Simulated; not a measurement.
# The hydrogen interstitial H_i (bond centre, by O) in CaO (Fm-3m) at charge −1, part 2 of 2

Wanted: the geometry of H_i (bond centre, by O) at charge −1 in CaO (Fm-3m), and the states that it brings. We take a cell of 54 host atoms with 1 H put in.

Plane-wave PAW DFT, r2SCAN; relaxation and single points of a defect supercell at fixed charge in a uniform background.

So far: The structure; Relaxing the atoms, r2SCAN.

## Step 3: Single point on the relaxed structure

Level of this step: plane-wave PAW DFT, r2SCAN; single point of a charged defect supercell on the structure relaxed with r2SCAN; PAW set soft_1.

The relaxed structure is kept and the sampling changed to a 2×2×2 shifted mesh. This run also reports how far each state near the gap is spread.

The sampling is now a 2×2×2 shifted mesh.

The input, qm1.point/input.yaml:

```yaml
crystal:
  checkpoint: "../qm1.relax.run"
  host: checkpoint
total_charge: -1
basis:
  ecutwfc: 500
  xc_grid: 2
hamiltonian:
  xc: r2scan
  pseudopotentials: { kind: paw, paw: { folder: soft_1 } }
kpoints:
  mp_grid: { grid: [2, 2, 2], shift: [0.5, 0.5, 0.5] }
scf:
  occupations: { method: fermi_dirac, width: 0.01 }
  max_iter: 60
output:
  forces: true
  eigenvalues: true
  charged_corrections:
    epsilon: 3.85
    static_epsilon: 16.67
    defect_position: [0.416667, 0.583333, 0.583333]
  eigenstates: { localisation: true }
  populations: true
  band_densities: [{ bands: [v1, v1] }, { bands: [c1, c1] }]
  write_density: true
  write_potential: true
  volumetric_format: npy
  elf: true
checkpoint:
  read: "../qm1.relax.run"
  write: "../qm1.point.run"
  compress: false
  write_wavefunctions: false
  write_every: 100000
```

Started as:

```sh
> dft run input.yaml --threads 4 --pin off --max-ram 7536MiB --backend cpu --events-out ev --progress --plain --runs-dir out
```

Numbers of over 12 decimals in the logs are rounded to 6 here.

The log of the run:

```text
[...]
crystal.checkpoint: the structure is that of <dir>, a `relax` run, at its step 16: its result, under r2scan at a charge of -1 e; 55 atoms read, 0 with a starting moment; crystal.structure_sha256 for this input is
[...]
Crystal: 55 atoms, lattice volume = 744.345 Å³
Basis set: ecut = 500 eV, 18883 PW (Γ), exchange–correlation on 150×150×150 points (8 copies of the dense FFT grid, shifted against one another)
Bands: 272, of which v1, the nominal top of the filled ones, is band 217 counted from 1 (216 counted from 0)
Symmetry: 1 space group operations
[...]
k-points: 4 of 8 (time reversal used)
[...]
Stability of the state it starts from, as read at its close in the unpolarized treatment: not read negative (Ritz values of 1 − χ₀K, real part plus size of imaginary part, from 1.1 to 1.6, by its mixing steps under no symmetry)
[...]
SCF iter   6: F=-64644.346606 eV  HF=-64644.346606 eV  |F-HF|=3.98e-9  |Δ(HF+E_count)|=   1.09e-7  Δρ=1.94e-6  dr2=1.89e-8  dr2_τ=3.42e-9  ethr=2.30e-11  ⟨swp⟩=17.2  Hψ=8434  notcnv=0
SCF 1 converged in 6 iterations: F = -64644.346606 eV  dr2 = 1.89e-8
[...]
SCF converged after 6 iterations
Free energy (F): -64644.346606 eV
[...]
Internal energy: -64644.346606 eV  (E = F + TS)
E sigma→0 (E₀):  -64644.346606 eV
Fermi energy:    10.431986 eV
[...]
--- Forces (eV/Å), atoms counted from 1 ---
  atom   1  Ca    -0.00262281    -0.00340627    -0.00363479
  atom   2  O      0.00298375     0.00203866     0.00051257
  [... 9 atoms left out ...]
  atom  12  O     -0.00223158     0.00054187    -0.00269145
  [... 3 atoms left out ...]
  atom  16  O     -0.00170543    -0.00294001    -0.00049734
  [... 11 atoms left out ...]
  atom  28  O      0.00147764    -0.00067254     0.00008012
  atom  29  Ca    -0.00222978    -0.00323457    -0.00103227
  atom  30  O      0.01192517     0.01144818    -0.00115067
  [... 2 atoms left out ...]
  atom  33  Ca    -0.00235217     0.00029180    -0.00440395
  [... 1 atom left out ...]
  atom  35  Ca    -0.00718019     0.00954865     0.00762773
  [... 11 atoms left out ...]
  atom  47  Ca     0.01190778    -0.00935534     0.00984578
  [... 3 atoms left out ...]
  atom  51  Ca     0.01304582     0.01351248    -0.01022892
  [... 3 atoms left out ...]
  atom  55  H     -0.00892870    -0.01110352    -0.00893887
  max |Σ_I F_I| component: 5.93e-2 eV/Å
--- Charged-cell corrections in eV (Makov–Payne, q = -1.000 e, ε = 3.850 of the electrons, 16.670 with the ions) ---
[...]
E_corr1          = +0.595995  (monopole, q²α_M/2εL)
  F Makov-Payne    = n/a  (the rows are of the electrons' constant alone; dft place-levels tells what screens the charge)
[...]
--- Band table (eV) ---
[...]
[... further k-points left out ...]
--- Löwdin populations: 55 sites ---
  site symbol       q [e]
     0     Ca      8.3387
     1      O      7.3748
  [... 9 atoms left out ...]
    11      O      7.3693
  [... 3 atoms left out ...]
    15      O      7.3693
  [... 11 atoms left out ...]
    27      O      7.3665
    28     Ca      8.3355
    29      O      7.3664
  [... 2 atoms left out ...]
    32     Ca      8.3355
  [... 1 atom left out ...]
    34     Ca      8.3343
  [... 11 atoms left out ...]
    46     Ca      8.3343
  [... 3 atoms left out ...]
    50     Ca      8.3343
  [... 3 atoms left out ...]
    54      H      1.7151
  spilling = 0.018897 (of n_electrons = 434.000000)
--- Band densities, each state counted as filled ---
  window                                       electrons  max residual (eV)  cut levels
  bands: [v1, v1]                               2.000000             1.3e-9           0
  bands: [c1, c1]                               2.000000             3.1e-5           1
```

Wall time 2 min (4 threads of Arm Neoverse V1, shared host); peak memory 4.7 GiB; 7.6 min of CPU time.

Under r2SCAN at a 2×2×2 shifted mesh the largest force component on this structure is 0.01 eV/Å.

States next to the filling edge at the first k-point, on the run's own zero (eigenstates.tsv). The participation number counts the atoms that a state is spread over, of 55; bands count from 0.

```csv
spin,band,energy (eV),occupation,participation,largest share on,share
both,211,7.077,2.00,20.5,O30,0.11
both,212,7.077,2.00,20.4,O46,0.12
both,213,7.193,2.00,30.1,O28,0.05
both,214,7.353,2.00,28.9,O30,0.06
both,215,7.353,2.00,28.9,O46,0.06
both,216,8.857,2.00,5.0,H55,0.40
both,217,12.128,0.00,46.5,Ca17,0.03
both,218,12.128,0.00,46.5,Ca49,0.03
both,219,12.248,0.00,43.0,Ca27,0.04
both,220,12.579,0.00,45.5,Ca53,0.03
both,221,12.579,0.00,45.5,Ca47,0.03
```

Under r2SCAN at the first k-point of a 2×2×2 shifted mesh, the highest filled state is spread over 5 of 55 atoms, and the lowest empty one, 3.27 eV above it, is spread over 46 of 55 atoms.

Löwdin populations of the atoms near the centre, and their excess over far atoms of the same element, which can also hold differences between inequivalent host sites (the log counts sites from 0):

```csv
atom,distance from the centre (Å),electrons,excess
Ca35,1.17,8.334,-0.003
O28,1.34,7.367,-0.005
H55,1.67,1.715,-
Ca47,2.62,8.334,-0.003
Ca51,2.62,8.334,-0.003
O12,2.70,7.369,-0.002
Ca29,2.70,8.335,-0.002
O16,2.70,7.369,-0.002
```

Smooth density of the highest filled band in the ac plane at fractional y = 0.583, through the centre, with atoms of H within 0.45 Å of it.

Ten steps, logarithmic in the rise over the least value, from '_' (0.00 × 1e-1 Å⁻³) to '@' (8.18 × 1e-1 Å⁻³), each cell a mean:
```
__________________________________________________________
__________________________________________________________
__________________________________________________________
__________________________....____________________________
________________________..::::..__________________________
____________________..____......__________________________
____________________..______......____....________________
____________________..__..--==++++==::__....______________
____________________..__..--++##%%##++--__________________
__________________________::++##@@@@##++::________________
________________________..__--++%%@@%%**--____..__________
________________________..::..::++****++--__..::..________
__________________________::::....--====::__..::..________
____________________________....____....____......________
__________________________________________________________
______________________________________......______________
__________________________________________________________
__________________________________________________________
__________________________________________________________
__________________________________________________________
__________________________________________________________
__________________________________________________________
__________________________________________________________
__________________________________________________________
```
Columns run along a (10.2 Å), rows up along c (10.2 Å). Atoms in or near the plane, at fractional coordinates: H at (0.58, 0.58).

Smooth density of the lowest empty band in the ac plane at fractional y = 0.583, through the centre, with atoms of H within 0.45 Å of it.

Values in units of 1e-3 Å⁻³, 13 rows by 16 columns, each cell a mean:
```
3.0 2.1 3.3 3.5 3.6 3.1 1.3 2.5 3.1 3.4 3.7 2.4 2.8 4.1 4.5 4.5
2.4 0.7 1.2 2.8 3.6 2.3 0.9 0.9 1.7 3.2 3.2 1.4 0.6 2.1 4.0 4.4
2.5 0.7 0.6 0.8 2.6 2.8 0.6 1.1 0.8 1.3 3.6 1.5 0.5 0.8 1.4 3.8
7.5 1.9 1.1 1.1 1.2 5.5 3.7 0.7 0.7 0.5 5.4 4.2 1.2 1.3 1.1 2.9
5.6 4.1 2.9 3.0 3.3 4.3 4.8 1.5 1.6 2.0 2.8 5.0 3.5 3.3 3.2 3.8
1.6 0.4 1.3 2.8 3.4 2.1 0.4 0.6 1.6 5.2 1.7 0.5 0.5 1.8 3.2 3.2
1.7 0.7 0.8 1.1 2.9 2.6 0.9 1.1 0.9 1.0 1.2 0.6 1.1 1.0 1.6 3.0
3.3 0.6 0.8 0.7 1.3 3.9 0.8 0.8 0.7 0.4 4.6 3.3 0.5 0.8 0.7 1.8
4.8 4.4 3.4 3.2 3.9 5.6 3.7 2.9 2.2 2.1 4.7 5.6 3.2 2.2 2.4 3.2
2.1 1.0 3.0 4.5 5.0 3.7 0.9 1.8 3.0 3.5 3.2 1.3 1.3 3.0 3.7 3.6
1.8 0.6 0.8 2.3 4.3 3.2 1.0 0.6 1.2 2.6 2.9 1.3 0.5 1.2 2.7 3.5
3.1 0.4 0.7 0.5 2.1 4.4 0.7 0.6 0.6 0.8 4.0 1.6 0.5 0.8 0.6 3.2
7.8 3.7 1.8 1.6 2.0 5.0 3.5 1.8 1.5 1.5 6.1 8.0 2.7 2.3 2.2 3.2
```
Columns run along a (10.2 Å), rows up along c (10.2 Å). Atoms in or near the plane, at fractional coordinates: H at (0.58, 0.58).

Valence density in the ac plane at fractional y = 0.583, through the centre, with atoms of H within 0.45 Å of it. It is the smooth field of the valence electrons, not physical close to the nuclei.

Ten even steps from '0' (0.0 e/Å³) to '9' (1.8 e/Å³), each cell a mean:
```
24310000013420000001342000000
01110000000111000000011000000
01121000000122100000012100000
01244100000134310000024420000
01256410000123320000014652000
31124321122111110123212342112
86211110268510000147731111114
78410000149941010127962000003
24310000013531123212442000000
01110000000110127721111000000
01121000000110013631001100000
01244200000122101111012221000
01256410000134310011002342100
31124321232123321134211233112
86211111268511110148831011124
78510000148730000026962000003
24310000013420000001331000000
01110000000110000000011000000
01121000000121100000011100000
01244200000134310000024420000
01256410000136531000014652000
31124321232113431123212342112
86211111268511111137731111114
78410000148730000026962000002
```
Columns run along a (10.2 Å), rows up along c (10.2 Å). Atoms in or near the plane, at fractional coordinates: H at (0.58, 0.58).

From the caveats of place-levels on the r2SCAN run of this state at a 2×2×2 shifted mesh, each cut to its opening words:

- charge −1: its alignment with the host at atomic sites is doubtful: the cell is too small to show whether the defect's potential has decayed: take a larger one

## Step 4: What came out

* charge: −1
* total moment: none, the run has no spin polarisation
* energy gained in the first finished relaxation of this state as set up: 8.95 eV, from the start as set up
* largest displacement from the places given at the start: 1.67 Å
* neighbours of H55: Ca 2.02, Ca 2.02, Ca 2.02, Ca 2.02, O 2.29, O 2.29, O 2.29, O 2.30 Å
* correction by place-levels, image charge and alignment (r2SCAN): 0.09 eV
* highest filled state at the first k-point: spread over 5 of 55 atoms
* lowest empty state at the first k-point: 3.27 eV above it, spread over 46 of 55 atoms

**Reading.** At charge −1 the cell relaxes by 8.95 eV from its start (a figure that depends in part on that start) in its first finished relaxation; after the last one (r2SCAN) atoms stand up to 1.67 Å from the places given at the start; at the first k-point the highest filled state is spread over 5 of 55 atoms and the lowest empty one lies 3.27 eV above it. place-levels (r2SCAN) holds charge −1 at 0 μB, and puts (0/−1) at 1.98 eV (no change of the lowest state) above the valence top, with a gap of 4.20 eV. The energy fell by 8.953 eV from the randomly displaced start; against the sites as typed, H55 ends farthest off, by 1.67 Å, once the mean shift is taken out. H55 ends 1.67 Å from where it was put, so the defect's name tells the start alone. Against a neutral run at the same places, place-levels reads the difference in charge as narrow (1.07 Å where it is widest against the cell, wide from 1.44 Å); the carrier so read can be that of either run. What this leaves open: r2SCAN makes the gap too small and tends to spread out bound carriers.

[Logs are printed without paths, hosts, clocks, repeated set-up lines and the standing remarks that a program may print on its own settings, such as how far it seeks lower states.]

[Hosts, paths, dates, database ids (printed as entryN), source tags and the programs' standing remarks are cut or masked in the printed files.]

[A defect's name tells the site on which it was built; relaxed atoms can leave that site.]

[For some hosts the program warned that the k-mesh of the response run may be too coarse for force constants and the static dielectric constant; such warnings are not shown here.]
